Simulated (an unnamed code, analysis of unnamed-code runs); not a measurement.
# NbPO5 (P4/nmm), nudged elastic band: H turning about O (q = +1), part 3 of 4

Wanted: path and barrier of a jump of H in NbPO5 (P4/nmm) at charge +1. The case: H turning about O, in a cell of 28 host atoms with 1 H put in.

unnamed code; plane-wave PAW DFT, PBEsol; nudged elastic band between two relaxed defect structures at fixed charge in a uniform background.

So far: The starting structure; Relaxation of the start point, charge +1; Relaxation of the end point, charge +1.

## Step 4: Nudged elastic band, charge +1

3 movable images are laid between the ends on a pair-potential path, which keeps atoms from colliding in the first guess. Each image feels the true force across the path and a spring force along it. The highest image is set to climb to the top of the path.

This step: plane-wave PAW DFT, PBEsol; nudged elastic band between two relaxed defect structures at fixed charge in a uniform background.

qp1.neb/input.yaml

```yaml
crystal:
  lattice:
    - [0.0, 6.44834403, 4.0730392]
    - [6.44834403, 0.0, 4.0730392]
    - [6.44834403, 6.44834403, 0.0]
  atoms:
    - { symbol: Nb, position: [0.35285087, 0.85071756, 0.64404217] }
    - { symbol: Nb, position: [0.85357838, 0.353755, 0.14313565] }
    - { symbol: Nb, position: [0.14766813, 0.64460334, 0.34839947] }
    - { symbol: Nb, position: [0.61937259, 0.11742245, 0.87519911] }
    - { symbol: P, position: [0.25144174, 0.25154654, 0.74041727] }
    - { symbol: P, position: [0.74540379, 0.73961329, 0.2554175] }
    - { symbol: P, position: [0.2429948, 0.24175866, 0.25375705] }
    - { symbol: P, position: [0.75076506, 0.74783108, 0.74471633] }
    - { symbol: O, position: [0.27612076, 0.45262014, 0.5248501] }
    - { symbol: O, position: [0.75672043, 0.93550513, 0.04581193] }
    - { symbol: O, position: [0.44641939, 0.26008691, 0.74805598] }
    - { symbol: O, position: [0.94717395, 0.75443068, 0.25109811] }
    - { symbol: O, position: [0.36888188, 0.86432336, 0.13548417] }
    - { symbol: O, position: [0.85956487, 0.34182197, 0.68960441] }
    - { symbol: O, position: [0.13922594, 0.63418113, 0.85997418] }
    - { symbol: O, position: [0.64221009, 0.13577731, 0.34959704] }
    - { symbol: O, position: [0.24178743, 0.45293685, 0.24261697] }
    - { symbol: O, position: [0.75216052, 0.96122232, 0.73047101] }
    - { symbol: O, position: [0.453398, 0.24541474, 0.0542924] }
    - { symbol: O, position: [0.96325502, 0.75108753, 0.54559197] }
    - { symbol: O, position: [0.03526629, 0.25484886, 0.93200317] }
    - { symbol: O, position: [0.5372017, 0.73568282, 0.45461496] }
    - { symbol: O, position: [0.04667196, 0.22686834, 0.25349133] }
    - { symbol: O, position: [0.55057336, 0.73435906, 0.75053725] }
    - { symbol: O, position: [0.2292637, 0.04340486, 0.46306611] }
    - { symbol: O, position: [0.73470962, 0.55224339, 0.95636078] }
    - { symbol: O, position: [0.24809676, 0.03966684, 0.75885887] }
    - { symbol: O, position: [0.74406957, 0.52738098, 0.27215138] }
    - { symbol: H, position: [0.88874577, 0.3328702, 0.78618812] }
total_charge: 1
basis:
  ecutwfc: 420
  xc_grid: 2
hamiltonian:
  xc: pbesol
kpoints:
  mp_grid: { grid: [1, 1, 1] }
scf:
  occupations: { method: fixed }
  max_iter: 100
output:
  forces: true
neb:
  images: 3
  f_tol: 0.03
  climbing: true
  initial_path: idpp
  max_iterations: 45
  order_check: true
  final_atoms:
    - { symbol: Nb, position: [0.35349579, 0.85021419, 0.64289725] }
    - { symbol: Nb, position: [0.85644897, 0.3509007, 0.14010232] }
    - { symbol: Nb, position: [0.14708221, 0.64488733, 0.35021819] }
    - { symbol: Nb, position: [0.61987191, 0.11661865, 0.87885279] }
[... 5 atom lines left out ...]
    - { symbol: O, position: [0.76306037, 0.94347879, 0.03579415] }
    - { symbol: O, position: [0.43796999, 0.25433327, 0.75288089] }
    - { symbol: O, position: [0.95512631, 0.7731859, 0.23726209] }
    - { symbol: O, position: [0.36685373, 0.86602255, 0.12215962] }
    - { symbol: O, position: [0.84430712, 0.3569222, 0.59979695] }
[... 2 atom lines left out ...]
    - { symbol: O, position: [0.25381931, 0.46070503, 0.23057378] }
    - { symbol: O, position: [0.74764105, 0.95096588, 0.737334] }
    - { symbol: O, position: [0.46383861, 0.24906788, 0.04725413] }
    - { symbol: O, position: [0.955709, 0.73920476, 0.55326169] }
[... 8 atom lines left out ...]
    - { symbol: H, position: [0.83550762, 0.3857683, 0.48300635] }
```

Run with:

```console
$ dft run input.yaml --threads 4 --pin off --max-ram 7536MiB --backend cpu --events-out ev --progress --plain --runs-dir out
```

Numbers of over 12 decimals in the logs are rounded to 6 here.

What it wrote:

```text
[...]
Warning: neb: disabling space-group detection — the band's intermediate images generally break the endpoint symmetry, so no spatial operation reduces the k-mesh or symmetrises the density, except that a semilocal band can use its path's symmetry ahead of [...]
[...]
parallel-image band execution: 3 concurrent image workers
NEB image 0
Crystal: 29 atoms, lattice volume = 338.723 Å³
Basis set: ecut = 420 eV, 6633 PW (Γ), exchange–correlation on 108×108×128 points (8 copies of the dense FFT grid, shifted against one another)
Bands: 125, of which v1, the nominal top of the filled ones, is band 96 counted from 1 (95 counted from 0)
Symmetry: 1 space group operations
k-points: 1
[...]
SCF iter   1: F=—  HF=-32202.048932 eV  |F-HF|=—  |Δ(HF+E_count)|=         —  Δρ=1.03e-2  dr2=3.56e-1  ethr=1.77e-3  ⟨swp⟩=5.0  Hψ=477  notcnv=0  defer=24
[...]
SCF iter  11: F=-32201.978841 eV  HF=-32201.978841 eV  |F-HF|=1.14e-8  |Δ(HF+E_count)|=   1.15e-7  Δρ=3.55e-6  dr2=5.04e-8  ethr=5.21e-11  ⟨swp⟩=5.0  Hψ=384  notcnv=0
SCF 1 converged in 11 iterations: F = -32201.978841 eV  dr2 = 5.04e-8
[...]
NSCF: frozen V_eff on 1 k-points
NEB image 4
SCF iter   1: F=—  HF=-32202.048803 eV  |F-HF|=—  |Δ(HF+E_count)|=         —  Δρ=1.03e-2  dr2=3.56e-1  ethr=1.77e-3  ⟨swp⟩=5.0  Hψ=477  notcnv=0  defer=24
[...]
SCF iter  11: F=-32201.978826 eV  HF=-32201.978826 eV  |F-HF|=1.21e-8  |Δ(HF+E_count)|=   1.16e-7  Δρ=3.59e-6  dr2=5.12e-8  ethr=5.21e-11  ⟨swp⟩=5.0  Hψ=372  notcnv=0
SCF 2 converged in 11 iterations: F = -32201.978826 eV  dr2 = 5.12e-8
[...]
NEB end point (image 0): max|allowed force component| = 1.028e-2 eV/Å (the criterion of neb.relax_end_points is 1.000e-2)
NEB end point (image 4): max|allowed force component| = 1.125e-2 eV/Å (the criterion of neb.relax_end_points is 1.000e-2)
NEB image 1
SCF iter   1: F=—  HF=-32201.401801 eV  |F-HF|=—  |Δ(HF+E_count)|=         —  Δρ=1.10e-2  dr2=4.26e-1  ethr=1.77e-3  ⟨swp⟩=5.0  Hψ=445  notcnv=0  defer=24
[...]
SCF iter  10: F=-32201.309940 eV  HF=-32201.309940 eV  |F-HF|=3.53e-8  |Δ(HF+E_count)|=   9.31e-8  Δρ=4.59e-6  dr2=7.74e-8  ethr=5.21e-11  ⟨swp⟩=3.0  Hψ=437  notcnv=0
SCF 3 converged in 10 iterations: F = -32201.309940 eV  dr2 = 7.74e-8
NEB image 2
SCF iter   1: F=—  HF=-32200.696361 eV  |F-HF|=—  |Δ(HF+E_count)|=         —  Δρ=1.12e-2  dr2=4.44e-1  ethr=1.77e-3  ⟨swp⟩=5.0  Hψ=445  notcnv=0  defer=24
[...]
SCF iter  10: F=-32200.598478 eV  HF=-32200.598478 eV  |F-HF|=1.91e-8  |Δ(HF+E_count)|=   5.63e-8  Δρ=4.50e-6  dr2=8.65e-8  ethr=5.21e-11  ⟨swp⟩=4.0  Hψ=442  notcnv=0
SCF 4 converged in 10 iterations: F = -32200.598478 eV  dr2 = 8.65e-8
NEB image 3
SCF iter   1: F=—  HF=-32201.383361 eV  |F-HF|=—  |Δ(HF+E_count)|=         —  Δρ=1.11e-2  dr2=4.31e-1  ethr=1.77e-3  ⟨swp⟩=5.0  Hψ=445  notcnv=0  defer=24
[...]
SCF iter  10: F=-32201.290927 eV  HF=-32201.290927 eV  |F-HF|=4.81e-8  |Δ(HF+E_count)|=   2.33e-7  Δρ=3.41e-6  dr2=4.50e-8  ethr=5.21e-11  ⟨swp⟩=5.0  Hψ=395  notcnv=0
SCF 5 converged in 10 iterations: F = -32201.290927 eV  dr2 = 4.50e-8
NEB iter   1: max|band force component| = 1.931e0 eV/Å  barrier→ = 1.3804 eV  barrier← = 1.3803 eV  Δτ_max = 0.1955 Å  (52 SCF iters)
NEB image 1
[...]
iter 1 solved again at ethr=1.02e-4 eV; its pass at ethr=3.10e-3 eV (dr2=1.95e-1 eV) is discarded
[...]
SCF iter  10: F=-32201.620882 eV  HF=-32201.620882 eV  |F-HF|=2.17e-8  |Δ(HF+E_count)|=   1.29e-7  Δρ=4.32e-6  dr2=5.98e-8  ethr=5.21e-11  ⟨swp⟩=5.0  Hψ=429  notcnv=0
SCF 6 converged in 10 iterations: F = -32201.620882 eV  dr2 = 5.98e-8
NEB image 2
[...]
SCF iter  11: F=-32201.261352 eV  HF=-32201.261352 eV  |F-HF|=8.40e-10  |Δ(HF+E_count)|=   1.91e-9  Δρ=1.79e-6  dr2=1.17e-8  ethr=5.21e-11  ⟨swp⟩=5.0  Hψ=380  notcnv=0
SCF 7 converged in 11 iterations: F = -32201.261352 eV  dr2 = 1.17e-8
NEB image 3
[...]
SCF iter  10: F=-32201.636449 eV  HF=-32201.636449 eV  |F-HF|=3.12e-8  |Δ(HF+E_count)|=   1.18e-7  Δρ=4.73e-6  dr2=7.02e-8  ethr=5.21e-11  ⟨swp⟩=5.0  Hψ=429  notcnv=0
SCF 8 converged in 10 iterations: F = -32201.636449 eV  dr2 = 7.02e-8
NEB iter   2: max|band force component| = 1.143e0 eV/Å  barrier→ = 0.7175 eV  barrier← = 0.7175 eV  Δτ_max = 0.1957 Å  (31 SCF iters)
NEB image 1
[...]
SCF iter  10: F=-32201.753475 eV  HF=-32201.753475 eV  |F-HF|=1.17e-8  |Δ(HF+E_count)|=   5.68e-8  Δρ=2.89e-6  dr2=3.11e-8  ethr=5.21e-11  ⟨swp⟩=5.0  Hψ=427  notcnv=0
SCF 9 converged in 10 iterations: F = -32201.753475 eV  dr2 = 3.11e-8
NEB image 2
[...]
SCF iter  10: F=-32201.597501 eV  HF=-32201.597501 eV  |F-HF|=1.99e-8  |Δ(HF+E_count)|=   1.41e-7  Δρ=4.49e-6  dr2=6.85e-8  ethr=5.21e-11  ⟨swp⟩=5.0  Hψ=427  notcnv=0
SCF 10 converged in 10 iterations: F = -32201.597501 eV  dr2 = 6.85e-8
NEB image 3
[...]
SCF iter  10: F=-32201.779627 eV  HF=-32201.779627 eV  |F-HF|=1.01e-8  |Δ(HF+E_count)|=   4.82e-8  Δρ=2.59e-6  dr2=2.41e-8  ethr=5.21e-11  ⟨swp⟩=5.0  Hψ=420  notcnv=0
SCF 11 converged in 10 iterations: F = -32201.779627 eV  dr2 = 2.41e-8
NEB iter   3: max|band force component| = 6.443e-1 eV/Å  barrier→ = 0.3813 eV  barrier← = 0.3813 eV  Δτ_max = 0.1952 Å  (30 SCF iters)
[... from here on, the SCF cycles and remarks between the steps are left out ...]
NEB iter   4: max|band force component| = 4.609e-1 eV/Å  barrier→ = 0.1916 eV  barrier← = 0.1916 eV  CI = image 2  Δτ_max = 0.1968 Å  (30 SCF iters)
NEB iter   5: max|band force component| = 6.379e-1 eV/Å  barrier→ = 0.1371 eV  barrier← = 0.1370 eV  CI = image 1  Δτ_max = 0.1946 Å  (30 SCF iters)
NEB iter   6: max|band force component| = 3.188e-1 eV/Å  barrier→ = 0.1347 eV  barrier← = 0.1347 eV  CI = image 1  Δτ_max = 0.1946 Å  (28 SCF iters)
NEB iter   7: max|band force component| = 3.015e-1 eV/Å  barrier→ = 0.1317 eV  barrier← = 0.1317 eV  CI = image 1  Δτ_max = 0.0315 Å  (27 SCF iters)
NEB iter   8: max|band force component| = 1.537e-1 eV/Å  barrier→ = 0.1295 eV  barrier← = 0.1295 eV  CI = image 1  Δτ_max = 0.0344 Å  (24 SCF iters)
NEB iter   9: max|band force component| = 1.390e-1 eV/Å  barrier→ = 0.1276 eV  barrier← = 0.1276 eV  CI = image 1  Δτ_max = 0.0274 Å  (25 SCF iters)
NEB iter  10: max|band force component| = 8.854e-2 eV/Å  barrier→ = 0.1265 eV  barrier← = 0.1264 eV  CI = image 1  Δτ_max = 0.0162 Å  (24 SCF iters)
[...]
SCF iter  13: F=-32201.485655 eV  HF=-32201.485655 eV  |F-HF|=2.91e-11  |Δ(HF+E_count)|=  9.60e-10  Δρ=5.07e-7  dr2=9.19e-10  ethr=1.00e-12  ⟨swp⟩=4.0  Hψ=441  notcnv=0
SCF 84 converged in 13 iterations: F = -32201.485655 eV  dr2 = 9.19e-10
NEB point 19 about image 1
SCF iter   1: F=—  HF=-32201.677240 eV  |F-HF|=—  |Δ(HF+E_count)|=         —  Δρ=6.12e-3  dr2=1.03e-1  ethr=7.30e-4  ⟨swp⟩=6.0  Hψ=258  notcnv=0  defer=27
[...]
SCF iter  13: F=-32201.647275 eV  HF=-32201.647275 eV  |F-HF|=3.38e-10  |Δ(HF+E_count)|=  3.89e-10  Δρ=4.53e-7  dr2=6.75e-10  ethr=1.00e-12  ⟨swp⟩=5.0  Hψ=383  notcnv=0
SCF 85 converged in 13 iterations: F = -32201.647275 eV  dr2 = 6.75e-10
NEB point 20 about image 1
SCF iter   1: F=—  HF=-32201.679490 eV  |F-HF|=—  |Δ(HF+E_count)|=         —  Δρ=6.89e-3  dr2=1.41e-1  ethr=6.71e-4  ⟨swp⟩=6.0  Hψ=259  notcnv=0  defer=27
[...]
SCF iter  13: F=-32201.635734 eV  HF=-32201.635734 eV  |F-HF|=2.44e-10  |Δ(HF+E_count)|=  1.02e-10  Δρ=4.20e-7  dr2=5.88e-10  ethr=1.00e-12  ⟨swp⟩=3.0  Hψ=431  notcnv=0
SCF 86 converged in 13 iterations: F = -32201.635734 eV  dr2 = 5.88e-10
NEB point between images 0 and 1
[...]
SCF iter  10: F=-32201.911154 eV  HF=-32201.911154 eV  |F-HF|=1.76e-8  |Δ(HF+E_count)|=   1.09e-7  Δρ=4.57e-6  dr2=8.04e-8  ethr=5.21e-11  ⟨swp⟩=5.0  Hψ=436  notcnv=0
SCF 87 converged in 10 iterations: F = -32201.911154 eV  dr2 = 8.04e-8
NEB point between images 1 and 2
[...]
SCF iter  11: F=-32201.918204 eV  HF=-32201.918204 eV  |F-HF|=3.66e-9  |Δ(HF+E_count)|=   1.09e-9  Δρ=1.22e-6  dr2=5.45e-9  ethr=5.21e-11  ⟨swp⟩=5.0  Hψ=369  notcnv=0
SCF 88 converged in 11 iterations: F = -32201.918204 eV  dr2 = 5.45e-9
NEB point between images 2 and 3
[...]
SCF iter  10: F=-32201.894170 eV  HF=-32201.894170 eV  |F-HF|=4.58e-9  |Δ(HF+E_count)|=   1.67e-7  Δρ=5.03e-6  dr2=8.75e-8  ethr=5.21e-11  ⟨swp⟩=5.0  Hψ=445  notcnv=0
SCF 89 converged in 10 iterations: F = -32201.894170 eV  dr2 = 8.75e-8
NEB point between images 3 and 4
[...]
SCF iter  10: F=-32201.944944 eV  HF=-32201.944944 eV  |F-HF|=2.96e-8  |Δ(HF+E_count)|=   1.25e-7  Δρ=5.16e-6  dr2=9.16e-8  ethr=5.21e-11  ⟨swp⟩=5.0  Hψ=430  notcnv=0
SCF 90 converged in 10 iterations: F = -32201.944944 eV  dr2 = 9.16e-8
NEB point between images 0 and 1
[...]
SCF iter  11: F=-32201.955275 eV  HF=-32201.955275 eV  |F-HF|=5.65e-9  |Δ(HF+E_count)|=   7.70e-8  Δρ=1.64e-6  dr2=1.18e-8  ethr=5.21e-11  ⟨swp⟩=5.0  Hψ=374  notcnv=0
SCF 91 converged in 11 iterations: F = -32201.955275 eV  dr2 = 1.18e-8
NEB point between images 0 and 1
[...]
SCF iter   9: F=-32201.873316 eV  HF=-32201.873316 eV  |F-HF|=1.31e-8  |Δ(HF+E_count)|=   1.46e-8  Δρ=3.39e-6  dr2=4.22e-8  ethr=5.21e-11  ⟨swp⟩=3.0  Hψ=435  notcnv=0
SCF 92 converged in 9 iterations: F = -32201.873316 eV  dr2 = 4.22e-8
NEB point between images 2 and 3
[...]
SCF iter   9: F=-32201.954570 eV  HF=-32201.954570 eV  |F-HF|=2.18e-8  |Δ(HF+E_count)|=   8.17e-8  Δρ=4.75e-6  dr2=7.99e-8  ethr=5.21e-11  ⟨swp⟩=4.0  Hψ=443  notcnv=0
SCF 93 converged in 9 iterations: F = -32201.954570 eV  dr2 = 7.99e-8
NEB point between images 2 and 3
[...]
SCF iter  11: F=-32201.855382 eV  HF=-32201.855382 eV  |F-HF|=9.60e-9  |Δ(HF+E_count)|=   1.47e-7  Δρ=3.45e-6  dr2=4.37e-8  ethr=5.21e-11  ⟨swp⟩=5.0  Hψ=400  notcnv=0
SCF 94 converged in 11 iterations: F = -32201.855382 eV  dr2 = 4.37e-8
NEB iter  21: max|band force component| = 2.965e-2 eV/Å  barrier→ = 0.1202 eV  barrier← = 0.1202 eV  CI = image 1  CI's point: of a kind that is not told: the force calls were inconclusive, a negative curvature could not be distinguished from the path's own, the only one lies far off the path, or fixed occupations may fill a level only in part  Δτ_max = 0.0000 Å  (352 SCF iters)
SCF converged after 6 iterations
Free energy (F): -32201.858674 eV
[...]
Internal energy: -32201.858674 eV  (E = F + TS)
E sigma→0 (E₀):  -32201.858674 eV
Fermi energy:    5.675371 eV
[...]
--- Forces (eV/Å), atoms counted from 1 ---
  atom   1  Nb    -0.00114060     0.00129065    -0.00047930
  atom   2  Nb     0.00070683     0.00025655     0.00017723
  atom   3  Nb     0.00062082    -0.00064329    -0.00084697
  atom   4  Nb     0.00166172    -0.00122648    -0.00401008
  [... 5 atoms left out ...]
  atom  10  O      0.00217847     0.00217486    -0.00204934
  atom  11  O     -0.00228714    -0.00131611     0.00240729
  [... 1 atom left out ...]
  atom  13  O     -0.00054268    -0.00007690     0.00260639
  atom  14  O      0.00027126     0.00029320     0.00396010
  [... 2 atoms left out ...]
  atom  17  O     -0.00159561     0.00276534    -0.00060393
  atom  18  O     -0.00233337     0.00110404     0.00078241
  atom  19  O     -0.00183534    -0.00256031     0.00139305
  [... 9 atoms left out ...]
  atom  29  H      0.00016647     0.00133920    -0.00251278
  max |Σ_I F_I| component: 1.08e-5 eV/Å
--- Band table (eV) ---
[...]
this run last wrote the band of iteration 21 to <dir>
--- NEB band (5 images, 21 band iterations, 845 SCF iterations) ---
  forward barrier  = 0.120167 eV
  backward barrier = 0.120152 eV
  climbing image's point = of a kind that is not told: the force calls were inconclusive, a negative curvature could not be distinguished from the path's own, the only one lies far off the path, or fixed occupations may fill a level only in part (lowest [...]
  energies are F+E_penalty+E_count in eV, relative to image 0
  image     s (Å)  Δ vs image 0  max|band force component| (eV/Å)
      0    0.0000      0.000000                                 —
  *   1    0.9330      0.120167                          8.394e-3
      2    2.1229      0.001409                          1.166e-2
      3    3.3129      0.106489                          2.965e-2
      4    4.5029      0.000015                                 —
  climbing-image geometry (image 1):
  cell:  # Å, volume = 338.7232 Å³
    - [0.0, 6.44834403, 4.0730392]
    - [6.44834403, 0.0, 4.0730392]
    - [6.44834403, 6.44834403, 0.0]
  atoms:
    - { symbol: Nb, position: [0.350388, 0.854103, 0.642392] }
    - { symbol: Nb, position: [0.849851, 0.354560, 0.142871] }
    - { symbol: Nb, position: [0.141370, 0.650465, 0.346555] }
    - { symbol: Nb, position: [0.612199, 0.121374, 0.875667] }
    - { symbol: P, position: [0.251809, 0.254930, 0.741968] }
    - { symbol: P, position: [0.741127, 0.746608, 0.250362] }
    - { symbol: P, position: [0.238666, 0.249237, 0.253170] }
    - { symbol: P, position: [0.744049, 0.743927, 0.747648] }
    - { symbol: O, position: [0.257590, 0.456423, 0.537250] }
    - { symbol: O, position: [0.755362, 0.951478, 0.042363] }
    - { symbol: O, position: [0.458046, 0.268816, 0.731506] }
    - { symbol: O, position: [0.945219, 0.753032, 0.246983] }
    - { symbol: O, position: [0.369336, 0.863391, 0.133556] }
    - { symbol: O, position: [0.871556, 0.333847, 0.662645] }
    - { symbol: O, position: [0.132675, 0.641865, 0.859389] }
    - { symbol: O, position: [0.636964, 0.137530, 0.354955] }
    - { symbol: O, position: [0.251510, 0.459474, 0.236858] }
    - { symbol: O, position: [0.742470, 0.949961, 0.743470] }
    - { symbol: O, position: [0.442113, 0.250529, 0.050130] }
    - { symbol: O, position: [0.953903, 0.757296, 0.540421] }
    - { symbol: O, position: [0.047430, 0.243706, 0.947334] }
    - { symbol: O, position: [0.534646, 0.740284, 0.452022] }
    - { symbol: O, position: [0.034476, 0.239184, 0.262634] }
    - { symbol: O, position: [0.542603, 0.731219, 0.754429] }
    - { symbol: O, position: [0.229565, 0.048909, 0.458980] }
    - { symbol: O, position: [0.737151, 0.541294, 0.951255] }
    - { symbol: O, position: [0.245164, 0.046342, 0.756360] }
    - { symbol: O, position: [0.733048, 0.541610, 0.260097] }
    - { symbol: H, position: [0.958936, 0.268228, 0.726595] }
```

Run time: 2.3 min. Hardware: 4 threads of AMD EPYC 7R13 (Zen 3), shared host; peak memory 1.1 GiB; 7.3 min of CPU time.

Images along the path:

```csv
image,path (Å),energy (eV),"H29: x, y, z (Å)"
0,0.000,0.0000,"7.216, 10.801, 4.976"
1,0.933,0.1202,"6.415, 10.869, 4.998"
2,2.123,0.0014,"5.367, 10.476, 4.983"
3,3.313,0.1065,"5.185, 9.436, 4.979"
4,4.503,0.0000,"5.602, 8.502, 4.974"
```

Read from the output:

| Property | Result |
| --- | --- |
| free energy | -32201.8587 eV |
| barrier forward | 0.1202 eV |
| barrier backward | 0.1202 eV |
| end less start | 1.46e-5 eV |
| hop length | 2.808 Å |

Track of the atom that was set to move:

```csv
image,x (Å),y (Å),z (Å),nearest neighbour,distance (Å)
0,7.216,10.8,4.976,O,0.992
1,6.415,10.87,4.998,O,0.98
2,5.367,10.48,4.983,O,0.99
3,5.185,9.436,4.979,O,0.981
4,5.602,8.502,4.974,O,0.992
```

The band met its tolerance of 0.03 eV/Å after 21 iterations, with image 1 on top (the start counts as 0). H29, which moves farthest between the ends, has 1 O at 0.99 Å nearest at the start and 1 O at 0.98 Å at the top. The path has 2 maxima, and only the highest was climbed. In at least one step between neighbouring images a covalent bond changes partner or an atom goes far. The images sample such a step coarsely, so the top may lie higher.

(Part 3 of 4 ends here.)

[Logs are printed without paths, hosts, clocks, repeated set-up lines and the standing remarks that a program may print on its own settings, such as how far it seeks lower states.]

[Hosts, paths, dates, database ids (printed as entryN), source tags and the programs' standing remarks are cut or masked in the printed files.]
